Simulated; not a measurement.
# Na_Al (0) in a 72-atom cell of AlN (P6_3mc), part 2 of 2

Aim: the structure, spin and electronic states of Na_Al in AlN (P6_3mc) with charge 0. The model is a cell of 72 host atoms with 1 Al taken out and 1 Na put in.

Plane-wave PAW DFT, r2SCAN; relaxation and single points of a defect supercell.

So far: The starting structure; Geometry, r2SCAN.

### Step 2. Geometry, r2SCAN (continued)

Level of this step: plane-wave PAW DFT, r2SCAN; relaxation of all atoms of a defect supercell; PAW set soft_1.

Step by step:

```csv
step,energy less that of the first step (eV),largest force component (eV/Å)
1,0.0000,5.3863
2,-3.0830,2.9628
3,-4.4968,0.6165
4,-4.5731,0.1576
5,-4.5693,0.2156
6,-4.5821,0.0483
7,-4.5834,0.0120
```

Relaxation step 5 was tried and not accepted.

The atoms that moved most (Å, from the sites as typed, ahead of the random displacement, the mean shift of all atoms taken out):

```csv
atom,dx,dy,dz,length
N35,0.250,-0.144,-0.097,0.305
N43,0.002,0.268,-0.081,0.280
N11,-0.230,-0.135,-0.082,0.279
N40,0.000,0.002,0.252,0.252
Al33,0.027,-0.016,-0.056,0.064
Na34,0.014,-0.007,-0.058,0.060
Al58,0.036,0.019,0.021,0.046
Al26,0.002,-0.041,0.021,0.046
```

The largest force component ends at 0.0120 eV/Å, within the tolerance of 0.02 eV/Å. The energy fell by 4.58 eV, counted from the randomly displaced start.

Neighbours of Na34 at the end:

```csv
atom,distance (Å)
N11,2.157
N43,2.158
N35,2.160
N40,2.210
N36,2.989
Al9,3.063
Al41,3.063
Al33,3.075
Al58,3.130
Al26,3.131
Al2,3.134
```

### Step 3. Single point on the relaxed structure

Defect states can disperse in a cell of this size, so the energy is taken again at a 2×2×2 shifted mesh, on the relaxed structure. This run also reports how far each state near the gap is spread, and the spin density at the nuclei.

The sampling is now a 2×2×2 shifted mesh.

q0_M2.point/input.yaml reads:

```yaml
crystal:
  checkpoint: "../q0_M2.relax.run"
  host: checkpoint
basis:
  ecutwfc: 500
  xc_grid: 2
hamiltonian:
  xc: r2scan
  pseudopotentials: { kind: paw, paw: { folder: soft_1 } }
kpoints:
  mp_grid: { grid: [2, 2, 2], shift: [0.5, 0.5, 0.5] }
magnetization:
  spin_polarized: true
  initial_magnetization: 2
  spin_locking: { lock_magnetization: hard }
scf:
  occupations: { method: fermi_dirac, width: 0.01 }
  max_iter: 60
output:
  forces: true
  eigenvalues: true
  charged_corrections:
    epsilon: [4.49, 4.49, 4.72]
    static_epsilon: [8.15, 8.15, 9.65]
    defect_position: [0.444444, 0.555556, 0.499602]
  eigenstates: { localisation: true }
  populations: true
  efg: {}
  band_densities: [{ bands: [v1, v1] }, { bands: [c1, c1] }]
  write_density: true
  write_potential: true
  volumetric_format: npy
  elf: true
checkpoint:
  read: "../q0_M2.relax.run"
  write: "../q0_M2.point.run"
  compress: false
  write_wavefunctions: false
  write_every: 100000
```

Started as:

```console
dft run input.yaml --threads 4 --pin off --max-ram 15073MiB --backend cpu --events-out ev --progress --plain --runs-dir out
```

Numbers of over 12 decimals in the logs are rounded to 6 here.

Output:

```text
[...]
crystal.checkpoint: the structure is that of <dir>, a `relax` run, at its step 7: its result, under r2scan at a charge of 0 e; 72 atoms read, 0 with a starting moment; crystal.structure_sha256 for this input is
[...]
Crystal: 72 atoms, lattice volume = 748.907 Å³
Basis set: ecut = 500 eV, 18913 PW (Γ), exchange–correlation on 144×144×150 points (8 copies of the dense FFT grid, shifted against one another)
Bands: 220, of which v1, the nominal top of the filled ones, is band 147 counted from 1 (146 counted from 0)
Symmetry: 1 space group operations
[...]
k-points: 4 of 8 (time reversal used)
[...]
Stability of the state it starts from, as read at its close in the collinear treatment: not read, because the mixer in use, unlike msr1, does not test its closes by its own steps (another_mixer); its run was given moments
Starting moments: Σ|m| = 2 μB on 72 of 72 sites; this step starts from the density that it was given
[...]
SCF iter  16: F=-34366.234906 eV  HF=-34366.234906 eV  |F-HF|=3.33e-9  |Δ(HF+E_count)|=   4.57e-9  Δρ=7.23e-7 (↑4.30e-7 ↓7.23e-7)  dr2=7.22e-9  dr2_τ=1.01e-10  dr2_m=6.03e-10  M=2.000 μB ∫|m|=2.268 μB  ethr=8.73e-12  ⟨swp⟩=6.0  Hψ=7387  notcnv=0
SCF 1 converged in 16 iterations: F = -34366.234906 eV  dr2 = 7.22e-9
[...]
this state was not tested for a lower state beside it, because the mixer in use, unlike msr1, does not test its closes by its own steps (another_mixer; see scf.mixing.algorithm and scf.lower_state_search)
SCF converged after 16 iterations
Magnetization: 2.0000 μB (148.0000 up, 146.0000 down)
Absolute magnetization: 2.2718 μB (∫|ρ↑−ρ↓|, with the PAW one-centre terms)
[...]
Per-site moments (μB) at R_I (Å): [(1.1279771064610193e-5, 0.775007), (-0.00039352, 0.753848), (0.00393707, 0.775494), [... 69 left out ...]
Free energy (F): -34366.234906 eV
[...]
Internal energy: -34366.234904 eV  (E = F + TS)
E sigma→0 (E₀):  -34366.234905 eV
Entropy (-TS):   -0.000002 eV (-0.000 meV/atom)
Fermi energy:    7.552821 (↑ 9.618557, ↓ 7.552821) eV
[...]
--- Forces (eV/Å), atoms counted from 1 ---
  atom   1  Al     0.05859639    -0.02973013    -0.04366524
  atom   2  Al     0.16638464    -0.09355756     0.15004648
  [... 6 atoms left out ...]
  atom   9  Al     0.01472354     0.01021243    -0.18966264
  [... 1 atom left out ...]
  atom  11  N     -0.01476123     0.01710337    -0.06811197
  [... 1 atom left out ...]
  atom  13  Al     0.25098028     0.11301357     0.03445554
  [... 20 atoms left out ...]
  atom  34  Na     0.00595467    -0.00134930     0.05762047
  atom  35  N      0.04874563    -0.03759088     0.00343000
  atom  36  N     -0.05517910     0.03500326     0.08174906
  atom  37  Al    -0.18737377     0.11610884    -0.01082844
  [... 2 atoms left out ...]
  atom  40  N     -0.00339439    -0.01408879     0.02111362
  [... 2 atoms left out ...]
  atom  43  N     -0.02295073    -0.00300887    -0.07996452
  [... 1 atom left out ...]
  atom  45  Al     0.02799915    -0.26781041     0.03706702
  [... 27 atoms left out ...]
  max |Σ_I F_I| component: 9.63e-3 eV/Å
--- PAW observables at the nuclei: V_zz in 10²¹ V/m², potentials from the cell's mean, atoms counted from 1 ---
  [... 16 lines on atoms farther from the defect left out ...]
  atom   9  Al V_zz =    +0.565916   η = 0.4840   by run symmetry: allowed
            electrostatic potential = -1230.880880 V   contact ρ = 10108.176384 e/Å³   contact ρ_s (e/Å³): all electrons -0.086564, valence -0.083707
  [... 2 lines on atoms farther from the defect left out ...]
  atom  11  N  V_zz =    +3.890566   η = 0.0530   by run symmetry: allowed
[...]
atom  13  Al V_zz =    -1.012965   η = 0.9051   by run symmetry: allowed
[...]
atom  34  Na V_zz =    -0.314152   η = 0.9774   by run symmetry: allowed
[...]
atom  35  N  V_zz =    +5.988876   η = 0.0299   by run symmetry: allowed
[...]
atom  36  N  V_zz =    +0.259704   η = 0.0431   by run symmetry: allowed
[...]
atom  37  Al V_zz =    -1.030279   η = 0.6548   by run symmetry: allowed
[...]
atom  40  N  V_zz =    +2.684804   η = 0.0119   by run symmetry: allowed
[...]
atom  43  N  V_zz =    +4.102495   η = 0.0512   by run symmetry: allowed
[...]
atom  45  Al V_zz =    -1.021979   η = 0.8932   by run symmetry: allowed
[...]
--- Band table (eV; the first three rows and the last of 8) ---
[...]
[... further k-points left out ...]
--- Löwdin populations: 72 sites ---
  site symbol       q [e]    m [muB]
     0     Al      1.8615    -0.0003
     1     Al      1.8772    -0.0158
  [... 6 atoms left out ...]
     8     Al      1.8780    -0.0098
  [... 1 atom left out ...]
    10      N      5.9955     0.4116
  [... 1 atom left out ...]
    12     Al      1.8771    -0.0102
  [... 20 atoms left out ...]
    33     Na      8.1995    -0.0102
    34      N      5.9268     0.5583
    35      N      6.0548     0.0279
    36     Al      1.8788    -0.0105
  [... 2 atoms left out ...]
    39      N      6.0154     0.3233
  [... 2 atoms left out ...]
    42      N      5.9885     0.4267
  [... 1 atom left out ...]
    44     Al      1.8770    -0.0103
  [... 27 atoms left out ...]
  spilling = 0.008187 (of n_electrons = 294.000000)
--- Band densities, each state counted as filled ---
  window                                       electrons  max residual (eV)  cut levels
  bands: [v1, v1]                    1.000000 + 1.000000             1.5e-4           0
  bands: [c1, c1]                    1.000000 + 1.000000             1.6e-4           0
```

Wall time 4.5 min (4 threads of Arm Neoverse V1, shared host); peak memory 4.6 GiB; 17 min of CPU time.

Reading the cycles: dr2 is the Hartree energy of the density residual (eV), the measure of convergence; HF is the Harris–Foulkes estimate of the energy, which meets the free energy F at convergence.

Under r2SCAN at a 2×2×2 shifted mesh the largest force component on this structure is 0.27 eV/Å, so it isn't at rest in these settings.

From eigenstates.tsv, first k-point; energies on the run's zero. The participation number counts the atoms that a state is spread over, of 72; bands count from 0.

```csv
spin,band,energy (eV),occupation,participation,largest share on,share
down,140,6.416,1.00,43.1,N52,0.04
down,141,6.432,1.00,38.3,N43,0.06
down,142,6.492,1.00,40.4,N39,0.05
down,143,6.553,1.00,40.9,N11,0.05
down,144,6.894,1.00,13.9,N43,0.13
down,145,7.210,1.00,7.3,N11,0.26
down,146,7.663,0.00,6.3,N40,0.33
down,147,7.810,0.00,4.6,N35,0.43
down,148,12.845,0.00,66.3,Al18,0.03
down,149,12.903,0.00,64.6,Al29,0.03
down,150,13.023,0.00,66.4,N72,0.03
up,142,6.356,1.00,27.1,N11,0.09
up,143,6.391,1.00,38.8,N11,0.05
up,144,6.461,1.00,38.8,N44,0.04
up,145,6.523,1.00,27.2,N35,0.10
up,146,6.574,1.00,27.7,N11,0.12
up,147,6.830,1.00,7.1,N40,0.34
up,148,12.829,0.00,66.8,Al18,0.03
up,149,12.878,0.00,64.2,Al29,0.03
up,150,12.992,0.00,66.4,N72,0.03
up,151,13.073,0.00,61.7,Al18,0.03
up,152,13.178,0.00,62.1,Al61,0.04
```

Under r2SCAN at the first k-point of a 2×2×2 shifted mesh, the highest filled state is spin down, spread over 7 of 72 atoms, and the lowest empty one, 0.45 eV above it, is spin down, spread over 6 of 72 atoms.

Valence electrons by atom (Löwdin), nearest atoms first, with the excess over far atoms of the same element, which can also hold differences between inequivalent host sites (the log counts sites from 0):

```csv
atom,distance from the centre (Å),electrons,excess
Na34,0.07,8.200,-
N40,2.15,6.015,-0.050
N11,2.17,5.995,-0.070
N43,2.17,5.988,-0.077
N35,2.19,5.927,-0.139
N36,3.05,6.055,-0.011
Al13,3.10,1.877,0.017
Al45,3.10,1.877,0.016
```

The largest moments in the atoms' spheres: N35 0.37, N43 0.28, N11 0.27, N40 0.22, N27 0.08, N59 0.08 μB.

Isotropic hyperfine couplings from the contact spin densities (Fermi contact term with core polarisation, no dipolar part), the largest:

```csv
atom,isotope,distance from the centre (Å),contact spin density (e/Å³),A (MHz)
Al58,27Al,3.14,-0.146,-12.6
Al26,27Al,3.14,-0.145,-12.5
Al66,27Al,3.14,-0.129,-11.2
N35,14N,2.19,0.461,11.0
Al2,27Al,3.13,-0.126,-10.9
Al42,27Al,3.13,-0.114,-9.8
Al33,27Al,3.14,-0.113,-9.7
Al10,27Al,3.13,-0.111,-9.6
Na34,23Na,0.07,-0.105,-9.2
N43,14N,2.17,0.337,8.1
```

Spin density in the ac plane at fractional y = 0.556, through the centre, with atoms of Al and N and Na within 0.45 Å of it.

Values in e/Å³, 13 rows by 16 columns, each cell a mean:
```
0.00 0.00 0.00 0.00 0.00 0.00 0.00 0.00 0.00 0.00 0.00 0.00 0.00 0.00 0.00 0.00
0.00 0.00 0.00 0.00 0.00 0.00 0.00 0.00 0.00 0.00 0.00 0.00 0.00 0.00 0.00 0.00
0.00 0.00 0.00 0.00 0.00 0.00 0.06 0.11 0.02 0.00 0.00 0.00 0.00 0.00 0.00 0.00
0.00 0.00 0.00 0.00 0.00 0.00 0.10 0.26 0.02 0.00 0.00 0.00 0.00 0.00 0.00 0.00
0.00 0.00 0.00 0.00 0.00 0.01 0.09 0.18 0.03 0.00 0.00 0.00 0.00 0.00 0.00 0.00
0.00 0.00 0.00 0.00 0.00 0.00 0.00 0.01 0.00 0.00 0.00 0.00 0.00 0.00 0.00 0.00
0.00 0.00 0.00 0.00 0.01 0.01 0.01 0.03 0.01 0.02 0.01 0.00 0.00 0.00 0.00 0.00
0.00 0.00 0.00 0.00 0.01 0.01 0.00 0.00 0.01 0.02 0.01 0.00 0.00 0.00 0.00 0.00
0.00 0.00 0.00 0.00 0.00 0.00 0.00 0.00 0.00 0.00 0.00 0.00 0.00 0.00 0.00 0.00
0.00 0.00 0.00 0.00 0.00 0.00 0.00 0.01 0.00 0.00 0.00 0.00 0.00 0.00 0.00 0.00
0.00 0.00 0.00 0.00 0.00 0.00 0.01 0.02 0.01 0.00 0.00 0.00 0.01 0.00 0.00 0.00
0.00 0.00 0.00 0.00 0.00 0.00 0.00 0.00 0.00 0.00 0.00 0.00 0.00 0.00 0.00 0.00
0.00 0.00 0.00 0.00 0.00 0.00 0.00 0.00 0.00 0.00 0.00 0.00 0.00 0.00 0.00 0.00
```
Columns run along a (9.3 Å), rows up along c (10.0 Å). Atoms in or near the plane, at fractional coordinates: Al at (0.11, 0.50), N at (0.11, 0.19), Al at (0.11, 0.00), N at (0.11, 0.69), Na at (0.45, 0.49), N at (0.44, 0.19), Al at (0.44, 0.00), N at (0.44, 0.72), Al at (0.78, 0.50), N at (0.78, 0.19), Al at (0.78, 0.00), N at (0.78, 0.69).

Valence density in the ac plane at fractional y = 0.556, through the centre, with atoms of Al and N and Na within 0.45 Å of it. It is the smooth field of the valence electrons, not physical close to the nuclei.

Values in e/Å³, 13 rows by 16 columns, each cell a mean:
```
 0  0  0  0  0  0  0  0  0  0  0  0  0  0  0  0
 0  0  0  0  0  0  0  0  0  0  0  0  0  0  0  0
 0  0  0  0  0  0  1  1  0  0  0  0  0  0  0  0
 1  2  2  1  0  0  2  3  1  0  0  1  3  2  0  0
 1  2  2  0  0  0  1  1  0  0  0  1  2  1  0  0
 0  0  0  0  0  0  1  2  0  0  0  0  0  0  0  0
 0  0  0  0  0  0  6 14  2  0  0  0  0  0  0  0
 0  0  0  0  0  0  0  1  0  0  0  0  0  0  0  0
 0  0  0  0  0  0  0  0  0  0  0  0  0  0  0  0
 0  1  1  0  0  0  1  1  1  0  0  1  1  1  0  0
 1  3  3  1  0  0  2  3  1  0  0  1  3  2  0  0
 0  1  1  0  0  0  1  1  0  0  0  0  1  1  0  0
 0  0  0  0  0  0  0  0  0  0  0  0  0  0  0  0
```
Columns run along a (9.3 Å), rows up along c (10.0 Å). Atoms in or near the plane, at fractional coordinates: Al at (0.11, 0.50), N at (0.11, 0.19), Al at (0.11, 0.00), N at (0.11, 0.69), Na at (0.45, 0.49), N at (0.44, 0.19), Al at (0.44, 0.00), N at (0.44, 0.72), Al at (0.78, 0.50), N at (0.78, 0.19), Al at (0.78, 0.00), N at (0.78, 0.69).

Electrostatic potential energy in the ac plane at fractional y = 0.556, through the centre, with atoms of Al and N and Na within 0.45 Å of it. With pseudopotentials it is smooth inside the atoms' cores, unlike the true potential.

Ten even steps from '_' (-39 eV) to '@' (11 eV), each cell a mean:
```
##**%%@@####@@@@@@####@@%%**%%@@@@%%**%%@@%%**%%@@@@
@@##****##%%@@@@@@%%******##@@@@@@@@%%******%%@@@@@@
@@@@%%%%@@@@@@@@@@@@@@%%%%@@@@@@@@@@@@%%%%%%@@@@@@@@
@@@@@@@@@@@@@@@@@@@@@@@@@@@@@@@@@@@@@@@@@@@@@@@@@@@@
@@@@@@@@@@@@%%%%%%@@@@@@@@@@@@%%%%%%@@@@@@@@@@%%%%%%
%%@@####%%%%####%%%%**----##%%####%%@@%%##%%@@%%####
%%**....==%%%%##%%%%--____++%%%%##%%##::__::##%%####
@@++____--%%@@@@@@@@++..::##@@@@@@@@##..__..##@@@@@@
@@%%++==##@@@@@@@@@@@@%%%%@@@@@@@@@@@@**==**@@@@@@@@
@@%%####%%@@@@@@@@@@@@@@@@@@@@@@@@@@@@%%####%%@@@@@@
%%**####**%%@@@@@@@@##--==%%@@@@@@@@##**######%%@@@@
####@@@@####@@@@@@%%::____==@@@@@@%%**%%@@@@**%%@@@@
##**%%@@####@@@@@@%%::____==@@@@@@%%####@@%%**%%@@@@
@@##****##%%@@@@@@@@##++++%%@@@@@@@@%%******%%@@@@@@
@@@@%%%%@@@@@@@@@@@@@@@@@@@@@@@@@@@@@@@@%%@@@@@@@@@@
@@@@@@@@@@@@@@@@@@@@@@@@@@@@@@@@@@@@@@@@@@@@@@@@@@@@
@@@@@@@@@@@@%%%%%%@@@@@@@@@@@@%%%%@@@@@@@@@@@@%%%%%%
%%@@####%%@@####%%@@%%**##%%%%####%%@@%%##%%@@%%####
%%**....==%%%%##%%%%==__..**%%####%%%%--..--##%%####
@@++____--%%@@@@@@%%--____++@@@@%%@@##..__..##@@@@@@
@@%%====##@@@@@@@@@@##==++%%@@@@@@@@@@**--++@@@@@@@@
@@%%####%%@@@@@@@@@@%%####%%@@@@@@@@@@%%####@@@@@@@@
%%**####**%%@@@@@@##**####**%%@@@@@@##**##**##@@@@@@
####@@@@####@@@@@@##%%@@@@####@@@@%%**%%@@@@**%%@@@@
```
Columns run along a (9.3 Å; values clipped at the 3rd and 97th percentile), rows up along c (10.0 Å). Atoms in or near the plane, at fractional coordinates: Al at (0.11, 0.50), N at (0.11, 0.19), Al at (0.11, 0.00), N at (0.11, 0.69), Na at (0.45, 0.49), N at (0.44, 0.19), Al at (0.44, 0.00), N at (0.44, 0.72), Al at (0.78, 0.50), N at (0.78, 0.19), Al at (0.78, 0.00), N at (0.78, 0.69).

From the caveats of place-levels on the r2SCAN run of this state at a 2×2×2 shifted mesh, each cut to its opening words:

- charge 0 (2 μB): its displacements don't fall off away from the defect: farther atoms stand 0.011 Å off the host's places
- charge 0 (2 μB): flagged: stability check not made

### Step 4. Results

- charge: 0
- total moment: 2.00 μB, locked in the input
- energy gained in the first finished relaxation of this state as set up: 4.58 eV, from the randomly displaced start
- largest displacement from the ideal sites: 0.30 Å
- neighbours of Na34: N 2.16, N 2.16, N 2.16, N 2.21, N 2.99, Al 3.06, Al 3.06, Al 3.07 Å
- move of Na34 off its site: 0.06 Å
- highest filled state at the first k-point: spin down, spread over 7 of 72 atoms
- lowest empty state at the first k-point: 0.45 eV above it, spin down, spread over 6 of 72 atoms
- largest moment in an atom's sphere: 0.37 μB on N35

At charge 0 the cell relaxes by 4.58 eV from its start (a figure that depends in part on that start) in its first finished relaxation; after the last one (r2SCAN) atoms stand up to 0.30 Å from the ideal sites; at the first k-point the highest filled state is spread over 7 of 72 atoms and the lowest empty one lies 0.45 eV above it. place-levels (r2SCAN) holds charge 0 at 2 μB (lowest) and 0 μB (0.51 eV over the lowest), and puts (+1/0) at 0.30 eV and (0/−1) at 1.07 eV above the valence top, with a gap of 4.88 eV. The energy fell by 4.583 eV from the randomly displaced start; against the sites as typed, N35 ends farthest off, by 0.30 Å, once the mean shift is taken out. What this leaves open: r2SCAN makes the gap too small and tends to spread out bound carriers; force components of up to 0.27 eV/Å remain in a run at the final settings.

[Logs are printed without paths, hosts, clocks, repeated set-up lines and the standing remarks that a program may print on its own settings, such as how far it seeks lower states.]

[Hosts, paths, dates, database ids (printed as entryN), source tags and the programs' standing remarks are cut or masked in the printed files.]

[A defect's name tells the site on which it was built; relaxed atoms can leave that site.]

[For some hosts the program warned that the k-mesh of the response run may be too coarse for force constants and the static dielectric constant; such warnings are not shown here.]
